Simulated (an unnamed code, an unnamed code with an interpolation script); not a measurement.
# CaSnO3 (R-3): what limits a Wannier interpolation of GW, part 2 of 2

How do the Wannier model and the GW settings move the interpolated bands of CaSnO3 (R-3)?

unnamed code; maximally localised Wannier functions, LDA, plane waves, PAW; PAW set soft_1. Known limits of the many-body steps: not at the basis limit; no spin-orbit coupling; coarse k mesh.

So far. Step 6 (G0W0: 2×2×2 mesh, 554 empty bands, screening to 150 eV …): The G0W0 gap on the mesh is 4.972 eV.

## Step 7: G0W0: 4×4×4 mesh, 257 empty bands, screening to 90 eV, PAW set soft_1 files

Level of this step: G0W0 on LDA, plane waves, PAW; PAW set soft_1 (unnamed code).

input.yaml reads:

```yaml
crystal:
  lattice:
    - [2.7435189152, 1.5839713842, 5.0955018022]
    - [-2.7435189152, 1.5839713842, 5.0955018022]
    - [0.0, -3.1679427685, 5.0955018022]
  atoms:
    - { symbol: Ca, position: [0.6381912093, 0.6381912093, 0.6381912093] }
    - { symbol: Ca, position: [0.3618087907, 0.3618087907, 0.3618087907] }
    - { symbol: Sn, position: [0.8458501568, 0.8458501568, 0.8458501568] }
    - { symbol: Sn, position: [0.1541498432, 0.1541498432, 0.1541498432] }
    - { symbol: O, position: [0.7911651827, 0.0356002882, 0.4445919587] }
    - { symbol: O, position: [0.0356002882, 0.4445919587, 0.7911651827] }
    - { symbol: O, position: [0.4445919587, 0.7911651827, 0.0356002882] }
    - { symbol: O, position: [0.2088348173, 0.9643997118, 0.5554080413] }
    - { symbol: O, position: [0.9643997118, 0.5554080413, 0.2088348173] }
    - { symbol: O, position: [0.5554080413, 0.2088348173, 0.9643997118] }
kpoints:
  mp_grid: { grid: [4, 4, 4] }
hamiltonian:
  xc: lda
  pseudopotentials: { kind: paw, paw: { folder: soft_1 }, xc_functional: pbe }
scf:
  occupations: { method: fixed }
gw:
  n_empty_bands: 257
  ecut_chi: 90
  qp_bands: [v18, c2]
  screening: { model: contour_deformation }
```

Started as:

```
dft run input.yaml --threads 3 --pin off --max-ram 92160MiB --backend cuda --events-out ev --progress --plain --runs-dir out --devices 1 --max-vram 13GiB
```

Numbers of over 12 decimals in the logs are rounded to 6 here.

What it wrote:

```text
GPUs: using 1 of 1 available (devices: 1).
[...]
GPU FFT provider: cuFFT
GPU libraries: cuBLAS 13.8.2, cuFFT 12.4.0, cuSOLVER 12.3.4
Crystal: 10 atoms, lattice volume = 132.860 Å³
Basis set: ecut = 420 eV, 2579 PW (Γ)
Bands: 52, of which v1, the nominal top of the filled ones, is band 42 counted from 1 (41 counted from 0)
Symmetry: 6 space group operations
[...]
k-points: 14 of 64
[...]
0    32      6.2468   -24.6000     4.9833   -18.8622  0.7494     5.4822     5.4923  root
[...]
13    41      7.1714   -26.2108     4.6339   -21.0801  0.7582     6.6713     6.6746  root
    13    42      7.1714   -26.2108     4.6339   -21.0801  0.7582     6.6713     6.6746  root
    13    43     11.7125   -14.4816    -3.4432   -19.4772  0.8056    13.2869    13.2649  root
    13    44     13.3096   -12.7010    -4.1898   -18.6770  0.8047    15.1345    15.0958  root
[key lines of the parts left out:]
SCF converged after 9 iterations
Free energy (F): -18644.491279 eV
Fermi energy:    7.252103 eV
```

The job ended after 70 s (1 × NVIDIA H100 80GB HBM3 (shared by 6 runs) with 3 threads of AMD EPYC 7R13 (Zen 3), shared host; peak memory 1.4 GiB; 2 min of CPU time).

The G0W0 gap on the mesh is 4.808 eV.

## Step 8: G0W0: 4×4×4 mesh, 554 empty bands, screening to 150 eV, plasmon pole, PAW set soft_1 files

Edit input.yaml of step 7 so:

```diff
@@ -24,5 +24,5 @@
 gw:
-  n_empty_bands: 257
-  ecut_chi: 90
+  n_empty_bands: 554
+  ecut_chi: 150.0
   qp_bands: [v18, c2]
-  screening: { model: contour_deformation }
+  screening: { model: godby_needs }
```

What it wrote:

```text
GPUs: using 1 of 1 available (devices: 1).
[...]
GPU FFT provider: cuFFT
GPU libraries: cuBLAS 13.8.2, cuFFT 12.4.0, cuSOLVER 12.3.4
Crystal: 10 atoms, lattice volume = 132.860 Å³
Basis set: ecut = 420 eV, 2579 PW (Γ)
Bands: 52, of which v1, the nominal top of the filled ones, is band 42 counted from 1 (41 counted from 0)
Symmetry: 6 space group operations
[...]
k-points: 14 of 64
[...]
0    32      6.2468   -24.6000     4.7640   -18.8622  0.7879     5.2637     5.2730  root
[...]
13    41      7.1714   -26.2108     4.4404   -21.0801  0.7839     6.4783     6.4811  root
    13    42      7.1714   -26.2108     4.4404   -21.0801  0.7839     6.4783     6.4811  root
    13    43     11.7125   -14.4816    -3.5508   -19.4772  0.8203    13.1645    13.1573  root
    13    44     13.3096   -12.7010    -4.3013   -18.6770  0.8238    14.9947    14.9843  root
[key lines of the parts left out:]
SCF converged after 9 iterations
Free energy (F): -18644.491279 eV
Fermi energy:    7.252103 eV
```

Elapsed: 5 min, on 1 × NVIDIA H100 80GB HBM3 (shared by 6 runs) with 3 threads; peak memory 4.7 GiB.

The G0W0 gap on the mesh is 4.926 eV.

## Step 9: Interpolated results

Times are wall times on 1 × NVIDIA H100 80GB HBM3 (shared by 6 runs) with 3 threads of AMD EPYC 7R13 (Zen 3), shared host, good to a factor of about two.

```
GW mesh  empty bands  cutoff (eV)            frequency  gap on mesh (eV)  gap over zone (eV)  direct gap (eV)  valence width (eV)  GW time
  4×4×4          554          150  contour deformation             4.907               4.878            5.167               6.559  2.6 min
  2×2×2          554          150  contour deformation             4.972               4.840            5.172               6.553     11 s
  4×4×4          257           90  contour deformation             4.808               4.777            5.069               6.614     70 s
  4×4×4          554          150         plasmon pole             4.926               4.896            5.192               6.863    5 min
```

## Step 10: Outcome

| Property | Result |
| --- | --- |
| 4×4×4 mesh, 554 empty bands, screening to 150 eV, PAW set soft_1 files | 4.88 eV |
| 2×2×2 mesh, 554 empty bands, screening to 150 eV, PAW set soft_1 files | 4.84 eV |
| 4×4×4 mesh, 257 empty bands, screening to 90 eV, PAW set soft_1 files | 4.78 eV |
| 4×4×4 mesh, 554 empty bands, screening to 150 eV, plasmon pole, PAW set soft_1 files | 4.90 eV |

The largest change, −0.10 eV in the gap over the zone, comes with 4×4×4 mesh, 257 empty bands, screening to 90 eV, PAW set soft_1 files. The first run is a reference, not a converged one, and where a row moves several settings no single cause can be named. Rows on another GW mesh add that mesh's corrections to the bands of the one model. Coarser Wannier mesh (4×4×4): the miss near the gap goes from under 1 (the model on 8×8×8) to 4 meV and the total spread from 47.5 to 42.4 Å². With 2×2×2 mesh, 554 empty bands, screening to 150 eV, PAW set soft_1 files the gap over the zone moves by −0.04 eV and that on the mesh by +0.07 eV. With 4×4×4 mesh, 257 empty bands, screening to 90 eV, PAW set soft_1 files the gap over the zone moves by −0.10 eV and that on the mesh by −0.10 eV. With 4×4×4 mesh, 554 empty bands, screening to 150 eV, plasmon pole, PAW set soft_1 files the gap over the zone moves by +0.02 eV and that on the mesh by +0.02 eV. Gaps over the zone and on the mesh differ where an edge lies off the mesh, or where a GW run starts from another density: the starting gap over the zone is 3.076 eV, on the GW meshes it is 3.105 eV and 3.185 eV. The many-body steps are scalar-relativistic: spin-orbit coupling is not in them.

[Paths, hosts, dates, memory and timing lines, banners, echoed tables and standing remarks are left out of the program output.]

[Logs are printed without paths, hosts, clocks, repeated set-up lines and the standing remarks that a program may print on its own settings, such as how far it seeks lower states.]

[Runs of the session that timed out or met a known fault of the program may be left out.]

[Hosts, paths, dates, database ids (printed as entryN), source tags and the programs' standing remarks are cut or masked in the printed files.]
